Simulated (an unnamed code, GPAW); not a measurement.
# Optical response of a layer of CaI2 (model structure)

A sheet has no bulk dielectric constant, so the results for CaI2 (model structure) are given per area. The structure is a model built here, which may or may not match a known phase. The cell is first relaxed with the unnamed code.

Main program and level: GPAW 26.7.0; DFT, PBE, plane-wave PAW (GPAW data sets), scalar-relativistic, RPA, optical limit.

## (1) The starting structure

The cell holds 3 atoms: 2 I and 1 Ca. Cell: a = 4.451 Å, b = 4.451 Å, c = 31.197 Å, α = 90.0°, β = 90.0°, γ = 120.0°. All Mg replaced by Ca in a single layer of MgI2. Vacuum lies along c. The height across the vacuum is the one that the program set for its solve, not the one typed.

## (2) Relaxation

The structure was built or cut out here, so it is relaxed before any spectrum is computed.

This step: DFT, PBE, plane-wave PAW, default files, scalar-relativistic, relaxation (unnamed code).

input.yaml reads:

```yaml
crystal:
  lattice:
    - [4.4512410513, 2.9e-09, 0.0]
    - [-2.2256205282, 3.8548878274, 0.0]
    - [0.0, 0.0, 19.44]
  atoms:
    - { symbol: I, position: [0.0, 0.0, 0.59512901] }
    - { symbol: I, position: [0.6666666667, 0.3333333333, 0.40487099] }
    - { symbol: Ca, position: [0.3333333333, 0.6666666667, 0.5] }
  periodic: [true, true, false]
kpoints:
  mp_grid: { grid: [6, 6, 1] }
scf:
  occupations: { method: fermi_dirac, width: 0.05 }
hamiltonian:
  xc: pbe
output:
  forces: true
  stress: true
relax:
  f_tol: 0.02
  max_steps: 50
  cell: {}
```

The run is started by

```sh
$ dft run input.yaml --threads 1 --pin off --max-ram 4096MiB --backend cpu --events-out ev --progress --plain --runs-dir out
```

Numbers of over 12 decimals in the logs are rounded to 6 here.

Log:

```text
Warning: crystal.periodic: the lattice vector that does not repeat stood 0.000° off the slab's normal, 19.440 Å along it as the deck builds it. The run solves the slab on a vector along the normal, 31.197 Å long, with every atom where it was (on the deck's vector they left 15.74 Å outside them, and the widest stretch free of ions among them is 1.85 Å). A fractional position that the run reports is one of the run's ce [...]
crystal.periodic: the lattice vector that does not repeat stood 0.000° off the slab's normal, 19.440 Å along it as the deck builds it. The run solves the slab on a vector along the normal, 31.197 Å long, with every atom where it was (on the deck's vector they left 15.74 Å outside them, and the widest stretch free of ions among them is 1.85 Å). A fractional position that the run reports is one of the run's cell, which [...]
Engine: dft, x86_64-unknown-linux-gnu
Pseudopotentials: kind: paw
Pseudopotential: I, paw, valence charge 17, recommended cutoff 420 eV (normal), I.paw
Pseudopotential: Ca, paw, valence charge 10, recommended cutoff 420 eV (normal), Ca.paw
Functional definition: PBE
  parameter kappa = 0.804
  parameter beta = 0.066725
  exchange = pbe_x(kappa = kappa, mu = beta*pi^2/3)
  correlation = pbe_c(beta = beta)
Crystal: 3 atoms, lattice volume = 535.314 Å³
Basis set: ecut = 420 eV, 10515 PW (Γ), exchange–correlation on 60×60×432 points (8 copies of the dense FFT grid, shifted against one another)
Bands: 27, of which v1, the nominal top of the filled ones, is band 22 counted from 1 (21 counted from 0)
Symmetry: 12 space group operations
Space group: P-3m1 (ITA 164), of the structure as read, at distance tolerance 8.1e-5 Å
k-points: 7 of 36
Non-local potential: I, projectors of the file, l = 0: 2, l = 1: 2, l = 2: 2, l = 3: 2
Non-local potential: Ca, projectors of the file, l = 0: 3, l = 1: 2, l = 2: 2
PAW form: soft (Blöchl's): semilocal exchange-correlation on the pseudo side does not see the compensation charge
PAW one-centre angular grid: I, 590 points (default); XC on 64 Gauss nodes
PAW one-centre angular grid: Ca, 110 points (default); XC on 64 Gauss nodes
Initial density: superposition of atomic densities (neutral atoms: chi_scale 0, normalization atom), corrected by the library's trained network
Initial wavefunctions: pseudopotential atomic-orbital guess
Functional: x = pbe(κ = 0.804, μ = 0.219515), c = pbe(β = 0.066725)
SCF iter   1: F=—  HF=-16847.598079 eV  |F-HF|=—  |Δ(HF+E_count)|=         —  Δρ=3.57e-4  dr2=1.33e-3  ethr=1.77e-3  ⟨swp⟩=19.6  Hψ=1786  notcnv=0
preconditioner: auto → Resta (q_TF=auto, 1.799 Å⁻¹)  ε∞=1.6  [insulator: Δε(μ)=3.696 eV  Ē_g=8.649 eV  σ=0.050 eV  W_gap=1.00  n_scr=58 (ndim 8)  ℏωp=6.4 eV  f_vac=0.758  D(μ)=0.00/eV (n_scr^D=0)  ε∞_Penn≈1.6  vacuum switching on, ρ_ref=5.4e-3 e/Å³]
SCF iter   2: F=—  HF=-16847.599167 eV  |F-HF|=—  |Δ(HF+E_count)|=   1.09e-3  Δρ=1.58e-4  dr2=1.32e-4  ethr=3.03e-6  ⟨swp⟩=3.7  Hψ=495  notcnv=0  defer=5
SCF iter   3: F=—  HF=-16847.599551 eV  |F-HF|=—  |Δ(HF+E_count)|=   3.83e-4  Δρ=6.68e-5  dr2=2.49e-5  ethr=3.00e-7  ⟨swp⟩=3.1  Hψ=307  notcnv=0  defer=5
SCF iter   4: F=—  HF=-16847.599781 eV  |F-HF|=—  |Δ(HF+E_count)|=   2.30e-4  Δρ=1.42e-5  dr2=1.57e-6  ethr=5.66e-8  ⟨swp⟩=2.6  Hψ=252  notcnv=0  defer=5
SCF iter   5: F=—  HF=-16847.599782 eV  |F-HF|=—  |Δ(HF+E_count)|=   1.54e-6  Δρ=5.30e-6  dr2=6.11e-7  ethr=3.57e-9  ⟨swp⟩=3.1  Hψ=368  notcnv=0  defer=5
SCF iter   6: F=-16847.599782 eV  HF=-16847.599782 eV  |F-HF|=3.84e-8  |Δ(HF+E_count)|=   2.92e-8  Δρ=1.29e-6  dr2=2.51e-8  ethr=2.27e-10  ⟨swp⟩=5.0  Hψ=810  notcnv=0
SCF 1 converged in 6 iterations: F = -16847.599782 eV  dr2 = 2.51e-8
  greatest PAW one-centre occupation: 0.999 electrons in one spin orbital (limit 2), on the I atom at site 1 (counted from 0), in its partial waves of l = 2
relax step   1: F+E_penalty+E_count = -16847.59978213 eV  Δ(F+E_penalty+E_count) = +0.000e0 eV  max|allowed force component| = 1.531e-1 eV/Å  Δτ_max = 0.0000 Å  P = +0.196 N/m  Ω = 535.314 Å³  fix = [c, alpha, beta]  reactions: c +0.000 N/m  (6 SCF iters, dr2 threshold 1.00e-7 eV, accepted)
Crystal: 3 atoms, lattice volume = 543.710 Å³
Basis set: ecut = 420 eV, 10671 PW (Γ), exchange–correlation on 60×60×432 points (8 copies of the dense FFT grid, shifted against one another)
Initial density: handed on by an earlier stage of this run
Initial wavefunctions: those handed on with the density
iter 1 solved again at ethr=2.10e-5 eV; its pass at ethr=3.10e-3 eV (dr2=9.24e-3 eV) is discarded
SCF iter   1: F=—  HF=-16847.613846 eV  |F-HF|=—  |Δ(HF+E_count)|=         —  Δρ=1.02e-3  dr2=8.65e-3  ethr=2.10e-5  ⟨swp⟩=3.4  Hψ=1411  notcnv=0
preconditioner: auto → Resta (q_TF=auto, 1.794 Å⁻¹)  ε∞=1.5  [insulator: Δε(μ)=3.800 eV  Ē_g=8.692 eV  σ=0.050 eV  W_gap=1.00  n_scr=58 (ndim 8)  ℏωp=6.4 eV  f_vac=0.763  D(μ)=0.00/eV (n_scr^D=0)  ε∞_Penn≈1.5  vacuum switching on, ρ_ref=5.5e-3 e/Å³]
SCF iter   2: F=—  HF=-16847.612302 eV  |F-HF|=—  |Δ(HF+E_count)|=   1.54e-3  Δρ=4.62e-4  dr2=1.22e-3  ethr=1.96e-5  ⟨swp⟩=3.3  Hψ=399  notcnv=0
SCF iter   3: F=—  HF=-16847.612121 eV  |F-HF|=—  |Δ(HF+E_count)|=   1.80e-4  Δρ=2.60e-4  dr2=2.51e-4  ethr=2.78e-6  ⟨swp⟩=3.3  Hψ=328  notcnv=0
SCF iter   4: F=—  HF=-16847.612283 eV  |F-HF|=—  |Δ(HF+E_count)|=   1.62e-4  Δρ=1.07e-4  dr2=4.99e-5  ethr=5.70e-7  ⟨swp⟩=2.0  Hψ=215  notcnv=0
SCF iter   5: F=—  HF=-16847.612284 eV  |F-HF|=—  |Δ(HF+E_count)|=   3.95e-7  Δρ=2.17e-5  dr2=1.99e-6  ethr=1.13e-7  ⟨swp⟩=2.0  Hψ=242  notcnv=0
SCF iter   6: F=-16847.612284 eV  HF=-16847.612284 eV  |F-HF|=2.25e-8  |Δ(HF+E_count)|=   2.95e-7  Δρ=2.42e-6  dr2=4.13e-8  ethr=6.82e-10  ⟨swp⟩=6.7  Hψ=800  notcnv=0
SCF 2 converged in 6 iterations: F = -16847.612284 eV  dr2 = 4.13e-8
relax step   2: F+E_penalty+E_count = -16847.61228412 eV  Δ(F+E_penalty+E_count) = -1.250e-2 eV  max|allowed force component| = 4.012e-2 eV/Å  Δτ_max = 0.0707 Å  P = +0.365 N/m  Ω = 543.710 Å³  energy of the carried Pulay correction = -1.420e-4 eV  fix = [c, alpha, beta]  reactions: c +0.000 N/m  (6 SCF iters, dr2 threshold 3.00e-7 eV, accepted)
Crystal: 3 atoms, lattice volume = 548.078 Å³
Basis set: ecut = 420 eV, 10731 PW (Γ), exchange–correlation on 60×60×432 points (8 copies of the dense FFT grid, shifted against one another)
iter 1 solved again at ethr=4.14e-7 eV; its pass at ethr=3.10e-3 eV (dr2=1.82e-4 eV) is discarded
SCF iter   1: F=—  HF=-16847.614423 eV  |F-HF|=—  |Δ(HF+E_count)|=         —  Δρ=1.06e-4  dr2=2.20e-4  ethr=4.14e-7  ⟨swp⟩=5.4  Hψ=1496  notcnv=0
preconditioner: auto → Resta (q_TF=auto, 1.792 Å⁻¹)  ε∞=1.5  [insulator: Δε(μ)=3.883 eV  Ē_g=8.729 eV  σ=0.050 eV  W_gap=1.00  n_scr=58 (ndim 8)  ℏωp=6.3 eV  f_vac=0.764  D(μ)=0.00/eV (n_scr^D=0)  ε∞_Penn≈1.5  vacuum switching on, ρ_ref=5.5e-3 e/Å³]
SCF iter   2: F=—  HF=-16847.614385 eV  |F-HF|=—  |Δ(HF+E_count)|=   3.81e-5  Δρ=6.06e-5  dr2=3.72e-5  ethr=4.14e-7  ⟨swp⟩=3.3  Hψ=336  notcnv=0
SCF iter   3: F=—  HF=-16847.614530 eV  |F-HF|=—  |Δ(HF+E_count)|=   1.45e-4  Δρ=3.00e-5  dr2=6.64e-6  ethr=8.45e-8  ⟨swp⟩=3.4  Hψ=356  notcnv=0
SCF iter   4: F=—  HF=-16847.614531 eV  |F-HF|=—  |Δ(HF+E_count)|=   1.39e-6  Δρ=9.24e-6  dr2=6.43e-7  ethr=1.51e-8  ⟨swp⟩=2.0  Hψ=235  notcnv=0
SCF iter   5: F=-16847.614531 eV  HF=-16847.614531 eV  |F-HF|=3.26e-8  |Δ(HF+E_count)|=   2.07e-7  Δρ=1.72e-6  dr2=1.75e-8  ethr=4.03e-10  ⟨swp⟩=6.6  Hψ=740  notcnv=0
SCF 3 converged in 5 iterations: F = -16847.614531 eV  dr2 = 1.75e-8
relax step   3: F+E_penalty+E_count = -16847.61453127 eV  Δ(F+E_penalty+E_count) = -2.247e-3 eV  max|allowed force component| = 2.795e-2 eV/Å  Δτ_max = 0.0051 Å  P = +0.246 N/m  Ω = 548.078 Å³  energy of the carried Pulay correction = -2.149e-4 eV  fix = [c, alpha, beta]  reactions: c +0.000 N/m  (5 SCF iters, dr2 threshold 1.77e-7 eV, accepted)
[...]
relax step   4: F+E_penalty+E_count = -16847.61637302 eV  Δ(F+E_penalty+E_count) = -1.842e-3 eV  max|allowed force component| = 7.638e-4 eV/Å  Δτ_max = 0.0095 Å  P = +0.009 N/m  Ω = 557.054 Å³  energy of the carried Pulay correction = -3.631e-4 eV  fix = [c, alpha, beta]  reactions: c +0.000 N/m  (5 SCF iters, dr2 threshold 8.05e-8 eV, accepted)
Basis set: ecut = 420 eV, 10923 PW (Γ), exchange–correlation on 64×64×432 points (8 copies of the dense FFT grid, shifted against one another)
Initial wavefunctions: pseudopotential atomic-orbital guess (no wavefunctions were taken with the density)
iter 1 solved again at ethr=5.55e-6 eV; its pass at ethr=3.10e-3 eV (dr2=2.44e-3 eV) is discarded
SCF iter   1: F=—  HF=-16847.595122 eV  |F-HF|=—  |Δ(HF+E_count)|=         —  Δρ=2.73e-4  dr2=1.23e-5  ethr=5.55e-6  ⟨swp⟩=4.7  Hψ=2195  notcnv=0
eigensolver tolerance schedule: the retry pair's looser diagonalisation over-reported the residual by 196.96 of it (diagonalisation noise at 0.55 of the residual, at the tolerance the schedule requests for it); recorded, not acted on — ethr = c·dr2/N_el stays at c = 1.0e-1
preconditioner: auto → Resta (q_TF=auto, 1.787 Å⁻¹)  ε∞=1.5  [insulator: Δε(μ)=3.922 eV  Ē_g=8.673 eV  σ=0.050 eV  W_gap=1.00  n_scr=58 (ndim 8)  ℏωp=6.3 eV  f_vac=0.764  D(μ)=0.00/eV (n_scr^D=0)  ε∞_Penn≈1.5  vacuum switching on, ρ_ref=5.5e-3 e/Å³]
SCF iter   2: F=—  HF=-16847.609179 eV  |F-HF|=—  |Δ(HF+E_count)|=   1.41e-2  Δρ=1.37e-4  dr2=3.51e-6  ethr=2.80e-8  ⟨swp⟩=3.7  Hψ=369  notcnv=0
SCF iter   3: F=—  HF=-16847.614935 eV  |F-HF|=—  |Δ(HF+E_count)|=   5.76e-3  Δρ=5.57e-5  dr2=7.51e-7  ethr=7.99e-9  ⟨swp⟩=3.6  Hψ=330  notcnv=0
SCF iter   4: F=—  HF=-16847.616576 eV  |F-HF|=—  |Δ(HF+E_count)|=   1.64e-3  Δρ=1.12e-5  dr2=6.53e-8  ethr=1.71e-9  ⟨swp⟩=3.6  Hψ=335  notcnv=0
SCF iter   5: F=—  HF=-16847.616712 eV  |F-HF|=—  |Δ(HF+E_count)|=   1.36e-4  Δρ=8.49e-7  dr2=1.40e-9  ethr=1.48e-10  ⟨swp⟩=3.7  Hψ=367  notcnv=0
SCF iter   6: F=—  HF=-16847.616714 eV  |F-HF|=—  |Δ(HF+E_count)|=   2.40e-6  Δρ=1.76e-7  dr2=2.02e-10  ethr=3.18e-12  ⟨swp⟩=3.4  Hψ=395  notcnv=0
SCF iter   7: F=-16847.616714 eV  HF=-16847.616714 eV  |F-HF|=7.87e-9  |Δ(HF+E_count)|=   4.51e-8  Δρ=4.43e-8  dr2=1.46e-11  ethr=1.00e-12  ⟨swp⟩=7.1  Hψ=1136  notcnv=0
SCF 5 converged in 7 iterations: F = -16847.616714 eV  dr2 = 1.46e-11
relax step   5: F+E_penalty+E_count = -16847.61671407 eV  Δ(F+E_penalty+E_count) = -3.411e-4 eV  max|allowed force component| = 7.839e-4 eV/Å  Δτ_max = 0.0000 Å  P = +0.008 N/m  Ω = 557.054 Å³  fix = [c, alpha, beta]  reactions: c +0.000 N/m  stress off target by 7.55e-3 N/m on what of the cell is left free  SCF on the basis re-selected at this cell (its energy is not comparable with the rows above)  (7 SCF iters)
basis re-selected at this cell: Δ(F+E_penalty+E_count) = -3.411e-4 eV, ΔP = -0.001 N/m vs the last step (what re-selecting the basis moved, of the pressure what is left beyond the Pulay correction that the steps carried, after the strain that the cell walked since its last selection, with what the two solves' SCF thresholds leave and, on support functions, any second-order correction that the steps lacked; it is no measure of the basis error at this ecutwfc). The dense FFT grid was sized anew with the basis: this SCF ran on 32×32×216 points, the steps before it on 30×30×216, so part of this shift can come from that change (see relax.cell in the input reference). [rest of the remark cut]
SCF converged after 7 iterations
Free energy (F): -16847.616714 eV
Harris-Foulkes:  -16847.616714 eV  (|F-HF|=7.87e-9)
Internal energy: -16847.616714 eV  (E = F + TS)
E sigma→0 (E₀):  -16847.616714 eV
Fermi energy:    -4.783586 eV
--- Per-component energies (eV) ---
  E_band       = -1416.824331
  E_kinetic    = 654.352737
  E_local      = -63049.554508  (includes V_loc(G=0)·N_el)
  E_nonlocal   = -117.195723
  E_hartree    = 31211.724477
  E_xc         = -393.167641
  E_vxc        = -428.057108  (∫ρ·V_xc dr)
  E_paw        = -10492.060513  (= ΣΔE_a)
  E_vpaw       = -899.818457  (= ΣTr[D̂ρ^β])
  E_aug_tail   = -0.000020  (compensation charges beyond the density's cutoff)
  E_ewald      = 25338.284477
  E_smearing   = -0.000000  (= −TS)
  E_closure    = 0.000000  (closes the sum)
  Σ components = -16847.616714   (vs F -16847.616714, Δ=0.00e0)
--- Forces (eV/Å), atoms counted from 1 ---
  atom   1  I     -0.00000000     0.00000000     0.00078390
  atom   2  I      0.00000000    -0.00000000    -0.00078390
  atom   3  Ca     0.00000000     0.00000000     0.00000000
  max |Σ_I F_I| component: 2.89e-19 eV/Å
--- 2D stress c σ (N/m, compression-positive) ---
        0.007547      -0.000000       0.000000
        0.000000       0.007547       0.000000
        0.000000       0.000000       0.000000
  P = ½ c Tr σ = 0.0075 N/m
--- Relaxed structure (4 steps of the walk, 4 accepted, 1 SCFs on fresh bases) ---
  F+E_penalty+E_count = -16847.61671407 eV   max|allowed force component| = 7.839e-4 eV/Å   (the final SCF, on the basis selected at the relaxed cell)
  cell:  # Å, volume = 557.0541 Å³
    - [4.540727, 2.9809904452567948e-9, 0]
    - [-2.270363, 3.932385, 0]
    - [0, 0, 31.1972318176]
  atoms:
    - { symbol: I, position: [7.088623190947542e-19, 0, 0.368111] }
    - { symbol: I, position: [0.666667, 0.333333, 0.255021] }
    - { symbol: Ca, position: [0.333333, 0.666667, 0.311566] }
```

Elapsed: 19 s, on 1 thread of AMD EPYC 9R14 (Zen 4), shared host; peak memory 0.68 GiB.

With the open boundary the program solves in a cell lengthened to 31.2 Å along the normal; volumes below are of that cell.

Step by step:

```tsv
step	energy less that of the first step (eV)	largest force component (eV/Å)	volume (Å³)
1	0.0000	0.1531	535.31
2	-0.0125	0.0401	543.71
3	-0.0147	0.0279	548.08
4	-0.0166	0.0008	557.05
5*	-0.0169	0.0008	557.05
```

Relaxation steps marked * repeat the geometry before them on a plane-wave basis chosen anew for their cell, so energy and pressure can jump there.

The run keeps the 12 symmetry operations that it works with, so distortions that break them were not tested.

```tsv
cell as run	before	after	change
a (Å)	4.451	4.541	+2.0 %
b (Å)	4.451	4.541	+2.0 %
```

The atoms that moved most (Å, along periodic axes as changes of fractional coordinates times the final cell, across vacuum about the mean position):

```tsv
atom	dx	dy	dz	length
I2	0.000	0.000	0.085	0.085
I1	0.000	0.000	-0.085	0.085
```

The relaxed structure:

```
I Ca
1.0
     4.54073    0.00000    0.00000
    -2.27036    3.93238    0.00000
     0.00000    0.00000   31.19723
I Ca
2 1
Direct
  0.00000 0.00000 0.36811
  0.66667 0.33333 0.25502
  0.33333 0.66667 0.31157
```

The relaxation ends with a largest force component of 7.8e-4 eV/Å.

[end of part 1 of 2]

[Machine, clock and banner lines and Python warnings are left out of the logs.]

[Logs are printed without paths, hosts, clocks, repeated set-up lines and the standing remarks that a program may print on its own settings, such as how far it seeks lower states.]

[Hosts, paths, dates, database ids (printed as entryN), source tags and the programs' standing remarks are cut or masked in the printed files.]
